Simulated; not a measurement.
**Charge state +1 of V_O in AcClO (P4/nmm)**

One charge state (+1) of a vacancy in AcClO (P4/nmm), run in a cell of 48 host atoms with 1 O taken out.

Main program and level: unnamed code; plane-wave PAW DFT, PBEsol and HSE06; relaxation and single points of a defect supercell at fixed charge in a uniform background.

### 1. Set-up

The cell holds 47 atoms: 16 Ac, 16 Cl and 15 O. Cell: a = 8.418 Å, b = 8.418 Å, c = 14.076 Å, α = 90.0°, β = 90.0°, γ = 90.0°. It derives from AcClO (space group P4/nmm). Nearest the centre at fractional (0.500, 0.500, 0.500): Ac25 at 2.45 Å, Ac37 at 2.45 Å, Ac44 at 2.45 Å, Ac20 at 2.45 Å, O36 at 2.98 Å, O47 at 2.98 Å, O12 at 2.98 Å, O24 at 2.98 Å. The cell carries charge +1.

Structure file:

```xyz
47
Lattice="8.4178 0.0000 0.0000 0.0000 8.4178 0.0000 0.0000 0.0000 14.0759" Properties=species:S:1:pos:R:3 pbc="T T T"
Ac    0.0000    2.1044    5.7742
Ac    2.1044    0.0000    1.2638
Cl    2.1044    0.0000    4.4442
Cl    0.0000    2.1044    2.5938
O     0.0000    0.0000    0.0000
O     2.1044    2.1044    0.0000
Ac    0.0000    2.1044   12.8121
Ac    2.1044    0.0000    8.3017
Cl    2.1044    0.0000   11.4822
Cl    0.0000    2.1044    9.6317
O     0.0000    0.0000    7.0380
O     2.1044    2.1044    7.0380
Ac    0.0000    6.3133    5.7742
Ac    2.1044    4.2089    1.2638
Cl    2.1044    4.2089    4.4442
Cl    0.0000    6.3133    2.5938
O     0.0000    4.2089    0.0000
O     2.1044    6.3133    0.0000
Ac    0.0000    6.3133   12.8121
Ac    2.1044    4.2089    8.3017
Cl    2.1044    4.2089   11.4822
Cl    0.0000    6.3133    9.6317
O     0.0000    4.2089    7.0380
O     2.1044    6.3133    7.0380
Ac    4.2089    2.1044    5.7742
Ac    6.3133    0.0000    1.2638
Cl    6.3133    0.0000    4.4442
Cl    4.2089    2.1044    2.5938
O     4.2089    0.0000    0.0000
O     6.3133    2.1044    0.0000
Ac    4.2089    2.1044   12.8121
Ac    6.3133    0.0000    8.3017
Cl    6.3133    0.0000   11.4822
Cl    4.2089    2.1044    9.6317
O     4.2089    0.0000    7.0380
O     6.3133    2.1044    7.0380
Ac    4.2089    6.3133    5.7742
Ac    6.3133    4.2089    1.2638
Cl    6.3133    4.2089    4.4442
Cl    4.2089    6.3133    2.5938
O     4.2089    4.2089    0.0000
O     6.3133    6.3133    0.0000
Ac    4.2089    6.3133   12.8121
Ac    6.3133    4.2089    8.3017
Cl    6.3133    4.2089   11.4822
Cl    4.2089    6.3133    9.6317
O     6.3133    6.3133    7.0380
```

The host's dielectric constants go in as inputs: (4.22, 4.22, 4.09) for the electrons alone, (15.22, 15.22, 10.58) with the ions, computed on the host (DFPT, PBEsol).

The cell's shortest repeat is 8.4 Å.

The total moment is held at 1 μB.

### 2. Geometry, PBEsol

Random displacements of about 0.05 Å break the site symmetry at the start, so that the relaxation can reach a distorted minimum if there is one. Forces are taken at one point at (¼, ¼, ¼). The cell holds 1 electron fewer than the neutral one, with a uniform background that keeps it neutral on the whole. The electron count is odd, so at least one spin is unpaired; this run locks the moment at 1 μB.

qp1_M1.relax/input.yaml reads:

```yaml
crystal:
  lattice:
    - [4.20889852, 0.0, 0.0]
    - [0.0, 4.20889852, 0.0]
    - [0.0, 0.0, 7.03795424]
  atoms:
    - { symbol: Ac, position: [0.0, 0.5, 0.820434] }
    - { symbol: Ac, position: [0.5, 0.0, 0.179566] }
    - { symbol: Cl, position: [0.5, 0.0, 0.631462] }
    - { symbol: Cl, position: [0.0, 0.5, 0.368538] }
    - { symbol: O, position: [0.0, 0.0, 0.0] }
    - { symbol: O, position: [0.5, 0.5, 0.0] }
  supercell: [2, 2, 2]
  defects: [{ vacancy: 46 }]
total_charge: 1
basis:
  ecutwfc: 420
  xc_grid: 2
hamiltonian:
  xc: pbesol
  pseudopotentials:
    kind: paw
    paw: { Cl: "soft_1/Cl.paw", O: "soft_1/O.paw" }
    xc_functional: pbe
kpoints:
  mp_grid: { grid: [1, 1, 1], shift: [0.25, 0.25, 0.25] }
magnetization:
  spin_polarized: true
  initial_magnetization: 1
  spin_locking: { lock_magnetization: hard }
scf:
  occupations: { method: fixed }
  max_iter: 80
output:
  forces: true
  charged_corrections:
    epsilon: [4.22, 4.22, 4.09]
    static_epsilon: [15.22, 15.22, 10.58]
    defect_position: [0.5, 0.5, 0.5]
relax:
  f_tol: 0.02
  max_steps: 60
  random_displacement: { amplitude: 0.05, seed: 857 }
checkpoint:
  write: "../qp1_M1.relax.run"
  compress: false
  write_wavefunctions: true
  write_every: 100000
```

On the command line:

```sh
dft run input.yaml --threads 4 --pin off --max-ram 17899MiB --backend cpu --events-out ev --progress --plain --runs-dir out
```

Numbers of over 12 decimals in the logs are rounded to 6 here.

What it wrote:

```text
[... repeated set-up lines and file paths are left out, and long positions are rounded to six places ...]
Warning: basis.ecutwfc = 420 eV is below the records' recommended 590 eV, and the density's cutoff is lower with it unless basis.ecutrho_ratio is high enough to keep the records' density cutoff: compare with a run at a higher cutoff
Engine: dft, aarch64-unknown-linux-gnu
Pseudopotentials: kind: paw
Pseudopotential: Ac, paw, valence charge 21, recommended cutoff 590 eV (normal), Ac.paw
Pseudopotential: Cl, paw, valence charge 7, recommended cutoff 420 eV (normal), soft_1/Cl.paw
Pseudopotential: O, paw, valence charge 6, recommended cutoff 420 eV (normal), soft_1/O.paw
Functional definition: PBEsol
  exchange = pbesol_x
  correlation = pbesol_c
Crystal: 47 atoms, lattice volume = 997.409 Å³
Basis set: ecut = 420 eV, 19475 PW (Γ), exchange–correlation on 128×128×216 points (8 copies of the dense FFT grid, shifted against one another)
Bands: 323, of which v1, the nominal top of the filled ones, is band 269 counted from 1 (268 counted from 0)
Symmetry: 1 space group operations
k-points: 1
Non-local potential: Ac, projectors of the file, l = 0: 3, l = 1: 3, l = 2: 3, l = 3: 3
Non-local potential: Cl, projectors of the file, l = 0: 2, l = 1: 2, l = 2: 1
Non-local potential: O, projectors of the file, l = 0: 2, l = 1: 2, l = 2: 1
PAW form: soft (Blöchl's): semilocal exchange-correlation on the pseudo side does not see the compensation charge
PAW frozen core: Ac, regenerated for the run's functional, and the local potential with it (the file was generated under x = pbe(κ = 0.804, μ = 0.219515), c = pbe(β = 0.066725))
PAW frozen core: Cl, regenerated for the run's functional, and the local potential with it (the file was generated under x = pbe(κ = 0.804, μ = 0.219515), c = pbe(β = 0.066725))
PAW frozen core: O, regenerated for the run's functional, and the local potential with it (the file was generated under x = pbe(κ = 0.804, μ = 0.219515), c = pbe(β = 0.066725))
PAW one-centre angular grid: Ac, 590 points (default); XC on 64 Gauss nodes
PAW one-centre angular grid: Cl, 110 points (default); XC on 64 Gauss nodes
PAW one-centre angular grid: O, 110 points (default); XC on 64 Gauss nodes
Initial density: superposition of atomic densities (chi_scale 0.1, normalization cell, long waves kept (reshape's long-wave potential 0.47 eV rms))
Starting moments: Σ|m| = 1 μB on 47 of 47 sites
Initial wavefunctions: pseudopotential atomic-orbital guess
Functional: x = pbesol(κ = 0.804, μ = 0.123457), c = pbesol(β = 0.046)
SCF iter   1: F=—  HF=-279287.906800 eV  |F-HF|=—  |Δ(HF+E_count)|=         —  Δρ=4.00e-2 (↑3.86e-2 ↓4.00e-2)  dr2=1.86e2  dr2_m=3.09e-2  M=1.000 μB ∫|m|=1.049 μB  β_m=0.30  ethr=3.10e-3  ⟨swp⟩=7.0  Hψ=2002  notcnv=0  defer=104
preconditioner: auto → Resta (q_TF=auto, 2.461 Å⁻¹)  ε∞=4.1  [insulator: Δε(μ)=0.176 eV  Ē_g=12.444 eV  n_scr=262 (ndim 8)  ℏωp=21.8 eV  f_vac=0.007  ε∞_Penn≈4.1]
spin=Collinear: Resta preconditioning applied to the charge; magnetization (m = ρ↑ − ρ↓) channel mixes plain (no charge-response kernel on spin).
SCF iter   2: F=—  HF=-279256.125819 eV  |F-HF|=—  |Δ(HF+E_count)|=    3.18e1  Δρ=2.02e-2 (↑2.02e-2 ↓2.01e-2)  dr2=4.68e1  dr2_m=6.40e-2  M=1.000 μB ∫|m|=1.068 μB  β_m=0.43  ethr=3.10e-3  ⟨swp⟩=5.0  Hψ=1069  notcnv=0  defer=102
SCF iter   3: F=—  HF=-279242.812225 eV  |F-HF|=—  |Δ(HF+E_count)|=    1.33e1  Δρ=8.63e-3 (↑8.63e-3 ↓8.60e-3)  dr2=7.76e0  dr2_m=9.65e-3  M=1.000 μB ∫|m|=1.080 μB  β_m=0.59  ethr=3.10e-3  ⟨swp⟩=4.5  Hψ=1096  notcnv=0  defer=103
SCF iter   4: F=—  HF=-279239.900899 eV  |F-HF|=—  |Δ(HF+E_count)|=    2.91e0  Δρ=3.25e-3 (↑3.25e-3 ↓3.17e-3)  dr2=6.04e-1  dr2_m=5.74e-4  M=1.000 μB ∫|m|=1.061 μB  β_m=0.73  ethr=1.45e-3  ⟨swp⟩=4.5  Hψ=853  notcnv=0  defer=104
SCF iter   5: F=—  HF=-279239.803104 eV  |F-HF|=—  |Δ(HF+E_count)|=   9.78e-2  Δρ=1.98e-3 (↑1.98e-3 ↓1.98e-3)  dr2=1.30e-1  dr2_m=1.02e-4  M=1.000 μB ∫|m|=1.042 μB  β_m=0.68  ethr=1.12e-4  ⟨swp⟩=5.5  Hψ=1049  notcnv=0  defer=105
SCF iter   6: F=—  HF=-279239.793740 eV  |F-HF|=—  |Δ(HF+E_count)|=   9.36e-3  Δρ=8.14e-4 (↑7.87e-4 ↓8.14e-4)  dr2=2.12e-2  dr2_m=2.80e-5  M=1.000 μB ∫|m|=1.041 μB  β_m=0.69  ethr=2.41e-5  ⟨swp⟩=3.0  Hψ=897  notcnv=0  defer=105
SCF iter   7: F=—  HF=-279239.796422 eV  |F-HF|=—  |Δ(HF+E_count)|=   2.68e-3  Δρ=1.57e-4 (↑1.55e-4 ↓1.57e-4)  dr2=1.04e-3  dr2_m=1.30e-6  M=1.000 μB ∫|m|=1.039 μB  β_m=0.81  ethr=3.94e-6  ⟨swp⟩=3.0  Hψ=897  notcnv=0  defer=105
SCF iter   8: F=—  HF=-279239.797264 eV  |F-HF|=—  |Δ(HF+E_count)|=   8.42e-4  Δρ=6.77e-5 (↑6.54e-5 ↓6.77e-5)  dr2=1.87e-4  dr2_m=4.76e-7  M=1.000 μB ∫|m|=1.039 μB  β_m=0.81  ethr=1.93e-7  ⟨swp⟩=2.0  Hψ=963  notcnv=0  defer=105
SCF iter   9: F=—  HF=-279239.797350 eV  |F-HF|=—  |Δ(HF+E_count)|=   8.58e-5  Δρ=4.71e-5 (↑4.65e-5 ↓4.71e-5)  dr2=7.62e-5  dr2_m=1.30e-7  M=1.000 μB ∫|m|=1.039 μB  β_m=0.72  ethr=3.47e-8  ⟨swp⟩=2.0  Hψ=884  notcnv=0  defer=105
SCF iter  10: F=-279239.797356 eV  HF=-279239.797355 eV  |F-HF|=1.00e-6  |Δ(HF+E_count)|=   5.03e-6  Δρ=6.61e-6 (↑6.02e-6 ↓6.61e-6)  dr2=2.17e-6  dr2_m=1.43e-8  M=1.000 μB ∫|m|=1.039 μB  ethr=1.86e-9  ⟨swp⟩=2.5  Hψ=1916  notcnv=0
SCF 1 converged in 10 iterations: F = -279239.797356 eV  dr2 = 2.17e-6
  greatest PAW one-centre occupation: 0.994 electrons in one spin orbital (limit 2), on the Ac atom at site 43 (counted from 0), in its partial waves of l = 2
relax step   1: F+E_penalty+E_count = -279239.79735567 eV  Δ(F+E_penalty+E_count) = +0.000e0 eV  max|allowed force component| = 1.426e0 eV/Å  Δτ_max = 0.0000 Å  (10 SCF iters, dr2 threshold 1.00e-5 eV, accepted)
[... the SCF cycles and remarks between the steps are left out from here to the last step ...]
relax step   2: F+E_penalty+E_count = -279240.54190462 eV  Δ(F+E_penalty+E_count) = -7.445e-1 eV  max|allowed force component| = 8.205e-1 eV/Å  Δτ_max = 0.1968 Å  (7 SCF iters, dr2 threshold 1.00e-4 eV, accepted)
relax step   3: F+E_penalty+E_count = -279240.81836178 eV  Δ(F+E_penalty+E_count) = -2.765e-1 eV  max|allowed force component| = 7.866e-2 eV/Å  Δτ_max = 0.1166 Å  (6 SCF iters, dr2 threshold 4.21e-5 eV, accepted)
SCF iter   1: F=—  HF=-279240.824372 eV  |F-HF|=—  |Δ(HF+E_count)|=         —  Δρ=3.43e-4 (↑3.43e-4 ↓3.35e-4)  dr2=3.65e-3  dr2_m=6.00e-6  M=1.000 μB ∫|m|=1.031 μB  β_m=0.30  ethr=5.18e-5  ⟨swp⟩=6.0  Hψ=1133  notcnv=0  defer=105
SCF iter   2: F=—  HF=-279240.824429 eV  |F-HF|=—  |Δ(HF+E_count)|=   5.68e-5  Δρ=2.43e-4 (↑2.43e-4 ↓2.37e-4)  dr2=1.68e-3  dr2_m=3.14e-6  M=1.000 μB ∫|m|=1.031 μB  β_m=0.62  ethr=6.80e-7  ⟨swp⟩=2.0  Hψ=925  notcnv=0  defer=105
SCF iter   3: F=—  HF=-279240.824239 eV  |F-HF|=—  |Δ(HF+E_count)|=   1.90e-4  Δρ=6.19e-5 (↑6.15e-5 ↓6.19e-5)  dr2=1.53e-4  dr2_m=9.60e-8  M=1.000 μB ∫|m|=1.031 μB  β_m=0.57  ethr=3.13e-7  ⟨swp⟩=2.5  Hψ=892  notcnv=0  defer=105
SCF iter   4: F=—  HF=-279240.824219 eV  |F-HF|=—  |Δ(HF+E_count)|=   2.01e-5  Δρ=2.48e-5 (↑2.43e-5 ↓2.48e-5)  dr2=3.02e-5  dr2_m=3.82e-8  M=1.000 μB ∫|m|=1.031 μB  β_m=0.78  ethr=2.84e-8  ⟨swp⟩=2.0  Hψ=893  notcnv=0  defer=104
SCF iter   5: F=—  HF=-279240.823967 eV  |F-HF|=—  |Δ(HF+E_count)|=   2.53e-4  Δρ=1.61e-5 (↑1.61e-5 ↓1.61e-5)  dr2=9.02e-6  dr2_m=2.25e-9  M=1.000 μB ∫|m|=1.031 μB  β_m=0.68  ethr=5.63e-9  ⟨swp⟩=2.0  Hψ=889  notcnv=0  defer=103
SCF iter   6: F=—  HF=-279240.823965 eV  |F-HF|=—  |Δ(HF+E_count)|=   1.61e-6  Δρ=4.35e-6 (↑4.34e-6 ↓4.35e-6)  dr2=7.23e-7  dr2_m=3.37e-10  M=1.000 μB ∫|m|=1.031 μB  β_m=0.84  ethr=1.68e-9  ⟨swp⟩=2.0  Hψ=889  notcnv=0  defer=103
SCF iter   7: F=—  HF=-279240.823965 eV  |F-HF|=—  |Δ(HF+E_count)|=   3.74e-8  Δρ=2.24e-6 (↑2.23e-6 ↓2.24e-6)  dr2=1.88e-7  dr2_m=1.42e-11  M=1.000 μB ∫|m|=1.031 μB  β_m=0.69  ethr=1.35e-10  ⟨swp⟩=2.0  Hψ=892  notcnv=0  defer=103
SCF iter   8: F=-279240.823965 eV  HF=-279240.823965 eV  |F-HF|=1.56e-8  |Δ(HF+E_count)|=   2.93e-8  Δρ=7.72e-7 (↑7.72e-7 ↓7.58e-7)  dr2=2.79e-8  dr2_m=7.59e-12  M=1.000 μB ∫|m|=1.031 μB  ethr=1.86e-11  ⟨swp⟩=4.0  Hψ=1639  notcnv=0
SCF 4 converged in 8 iterations: F = -279240.823965 eV  dr2 = 2.79e-8
relax step   4: F+E_penalty+E_count = -279240.82396486 eV  Δ(F+E_penalty+E_count) = -5.603e-3 eV  max|allowed force component| = 1.498e-2 eV/Å  Δτ_max = 0.0367 Å  (8 SCF iters, accepted)
NSCF: frozen V_eff on 1 k-points
the band table was solved once a step of the walk had ended and its energy, with any forces and stress, was formed, with the checks that follow a solve (3158 applications of the Hamiltonian). They found nothing against the state; [...]
SCF converged after 8 iterations
Stability checked in part: among states of this total moment the steps that led to this state did not find it unstable. No probe was made; neither looks for a lower state of another moment (fixed_total_moment; see scf.lower_state_search)
Magnetization: 1.0000 μB (269.0000 up, 268.0000 down)
Absolute magnetization: 1.0312 μB (∫|ρ↑−ρ↓|, with the PAW one-centre terms)
Spin contamination: 0.0017 ħ² per cell (⟨S²⟩ above its minimum at these occupations)
Per-site moments (μB) at R_I (Å): [(0.000606293, 1.014567), (3.237253870408252e-5, 1.011360), (0.00471284, 1.307335), [... 44 left out ...]
Free energy (F): -279240.823965 eV
Harris-Foulkes:  -279240.823965 eV  (|F-HF|=1.56e-8)
Internal energy: -279240.823965 eV  (E = F + TS)
E sigma→0 (E₀):  -279240.823965 eV
Fermi energy:    11.866853 (↑ 11.866853, ↓ 9.432745) eV
--- Per-component energies (eV) ---
  E_band       = -9662.867303
  E_kinetic    = 11362.274350
  E_local      = -66275.530491  (includes V_loc(G=0)·N_el)
  E_nonlocal   = 11455.925889
  E_hartree    = 24158.668376
  E_xc         = -12611.181447
  E_vxc        = -6835.590911  (∫ρ·V_xc dr)
  E_paw        = -196276.345645  (= ΣΔE_a)
  E_vpaw       = -7688.478390  (= ΣTr[D̂ρ^β])
  E_aug_tail   = 1.192859  (compensation charges beyond the density's cutoff)
  E_ewald      = -51061.417032
  E_core_change = 5.589176  (= ΣΔE_core)
  E_smearing   = -0.000000  (= −TS)
  E_closure    = 0.000000  (closes the sum)
  E_deformation_potential = 18.596001  (in the stress; not in F)
  Σ components = -279240.823965   (vs F -279240.823965, Δ=0.00e0)
--- Forces (eV/Å), atoms counted from 1 ---
  atom   1  Ac    -0.00188248    -0.00830713    -0.00596163
  atom   2  Ac    -0.00899653    -0.00046727    -0.00840510
  [... 9 atoms left out ...]
  atom  12  O      0.00683426     0.01004787    -0.00210572
  [... 2 atoms left out ...]
  atom  15  Cl     0.00525181     0.00040370     0.00376566
  [... 4 atoms left out ...]
  atom  20  Ac    -0.00121335    -0.00161902    -0.00069976
  [... 3 atoms left out ...]
  atom  24  O      0.00810202    -0.01041339    -0.00214225
  atom  25  Ac    -0.00130327    -0.00494743     0.01091490
  [... 10 atoms left out ...]
  atom  36  O     -0.00784243     0.00728657    -0.00227428
  atom  37  Ac     0.00320233     0.00473775     0.00927416
  [... 1 atom left out ...]
  atom  39  Cl    -0.00519058     0.00127241     0.00371860
  [... 4 atoms left out ...]
  atom  44  Ac     0.00716553    -0.00642085     0.00023620
  [... 2 atoms left out ...]
  atom  47  O     -0.00819634    -0.00818824    -0.00179921
  max |Σ_I F_I| component: 1.76e-5 eV/Å
--- Charged-cell corrections in eV (Makov–Payne, q = +1.000 e, ε = [15.220, 15.220, 10.580]) ---
  F (periodic)     = -279240.823965  (uncorrected; the corrections below are reported, never added to it)
  E_corr1          = +0.121323  (monopole, q²α_M/2ε̄L, of the cell on which ε is isotropic)
  F Makov-Payne    = -279240.702642  (F + E_corr1; no measured alignment; for a localised charge, not one spread in a band: unchecked)
  no potential alignment in this run, which stands beside a crystal: run the host's input off dft write-host-input, and read the two finished runs by dft place-levels (neither reads a slab, a wire or a sheet, whose cell leaves a vacuum)
--- Band table (eV) ---
  k-point 0 ↑: bands = ["-61.9283", "-61.9280", "-61.9277", "-61.9272", [... 315 left out ...] "16.5957", "16.6629", "16.6718", "16.7202"]
  k-point 0 ↓: bands = ["-61.9165", "-61.9162", "-61.9159", "-61.9154", [... 315 left out ...] "16.6089", "16.6833", "16.7006", "16.7330"]
--- Relaxed structure (4 steps of the walk, 4 accepted, 0 SCFs on fresh bases) ---
  F+E_penalty+E_count = -279240.82396486 eV   max|allowed force component| = 1.498e-2 eV/Å
  atoms:
    - { symbol: Ac, position: [0.000667, 0.251419, 0.410861] }
    - { symbol: Ac, position: [0.250634, 0.000373, 0.089650] }
    [... 9 atoms left out ...]
    - { symbol: O, position: [0.255658, 0.255617, 0.500367] }
    [... 2 atoms left out ...]
    - { symbol: Cl, position: [0.258896, 0.500440, 0.321131] }
    [... 4 atoms left out ...]
    - { symbol: Ac, position: [0.241456, 0.500624, 0.595030] }
    [... 3 atoms left out ...]
    - { symbol: O, position: [0.255535, 0.745297, 0.500341] }
    - { symbol: Ac, position: [0.500660, 0.241528, 0.405602] }
    [... 10 atoms left out ...]
    - { symbol: O, position: [0.745262, 0.255613, 0.500347] }
    - { symbol: Ac, position: [0.500134, 0.759325, 0.405593] }
    [... 1 atom left out ...]
    - { symbol: Cl, position: [0.741915, 0.500285, 0.321133] }
    [... 4 atoms left out ...]
    - { symbol: Ac, position: [0.759217, 0.500305, 0.595003] }
    [... 2 atoms left out ...]
    - { symbol: O, position: [0.745169, 0.745233, 0.500302] }
```

Wall time 2.8 min (4 threads of Arm Neoverse V1, shared host); peak memory 4.2 GiB; 11 min of CPU time.

The steps of the relaxation:

```csv
step,energy less that of the first step (eV),largest force component (eV/Å)
1,0.0000,1.4259
2,-0.7445,0.8205
3,-1.0210,0.0787
4,-1.0266,0.0150
```

The atoms that moved most (Å, from the sites as typed, ahead of the random displacement, the mean shift of all atoms taken out):

```csv
atom,dx,dy,dz,length
Ac37,-0.002,0.075,-0.070,0.103
Ac25,0.002,-0.075,-0.070,0.102
Ac20,-0.076,0.002,0.069,0.102
Cl39,-0.072,-0.001,0.071,0.101
Ac44,0.074,-0.001,0.068,0.101
Cl15,0.071,0.000,0.071,0.101
Cl46,0.000,-0.070,-0.070,0.099
Cl34,0.001,0.070,-0.069,0.099
```

The largest force component ends at 0.0150 eV/Å, within the tolerance of 0.02 eV/Å. The energy fell by 1.03 eV, counted from the randomly displaced start.

Neighbours of the ideal centre at the end:

```csv
atom,distance (Å)
Ac25,2.549
Ac20,2.555
Ac37,2.556
Ac44,2.559
O12,2.909
O36,2.915
O24,2.915
O47,2.919
```

(Continued in part 2 of 2.)

[Logs are printed without paths, hosts, clocks, repeated set-up lines and the standing remarks that a program may print on its own settings, such as how far it seeks lower states.]

[Hosts, paths, dates, database ids (printed as entryN), source tags and the programs' standing remarks are cut or masked in the printed files.]

[A defect's name tells the site on which it was built; relaxed atoms can leave that site.]

[For some hosts the program warned that the k-mesh of the response run may be too coarse for force constants and the static dielectric constant; such warnings are not shown here.]
